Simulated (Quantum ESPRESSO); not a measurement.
```
! title: Dielectric function and optical constants of BN
! method: DFT, PBE, plane waves with norm-conserving potentials (PseudoDojo), scalar-relativistic, independent-particle optical response without local fields and without the non-local commutator (and 2 further levels or steps)
! program: Quantum ESPRESSO 7.5
! settings of one run: response mesh 14×14×5, line width 0.4 eV, cutoff 90 Ry
! cost: 4 runs, 3.8 min in all on 4 MPI ranks of Arm Neoverse V2, shared host (the runs of this entry)
! notes: The database entry behind the starting cell differs from later determinations by our own check (about 0.3 % short, minor phase). The mesh misses the corner K of the hexagonal zone, so gaps read from it can be too wide where band edges lie there. Excitons and phonon-assisted transitions are missing, and so are local fields; PBE gaps are as a rule too small, which pulls the onset down and ε∞ up. epsilon.x leaves out the commutator of the non-local potential, so its intensities are off, as a rule too high.
! electronic dielectric constant ε∞, mean over x, y and z (by symmetry where fewer were run) (independent particles): 4.47
! main peak of Im epsilon, first axis: 5.57 eV
CELL_PARAMETERS angstrom
2.49824 0.00000 0.00000
-1.24912 2.16354 0.00000
0.00000 0.00000 6.63570
ATOMIC_POSITIONS crystal
N 0.66667 0.33333 0.25000
N 0.33333 0.66667 0.75000
B 0.66667 0.33333 0.75000
B 0.33333 0.66667 0.25000
```

[Machine, clock, banner and «Message from routine» lines are left out of the logs.]

[Logs are printed without paths, hosts, clocks, repeated set-up lines and the standing remarks that a program may print on its own settings, such as how far it seeks lower states.]

[Hosts, paths, dates, database ids (printed as entryN), source tags and the programs' standing remarks are cut or masked in the printed files.]
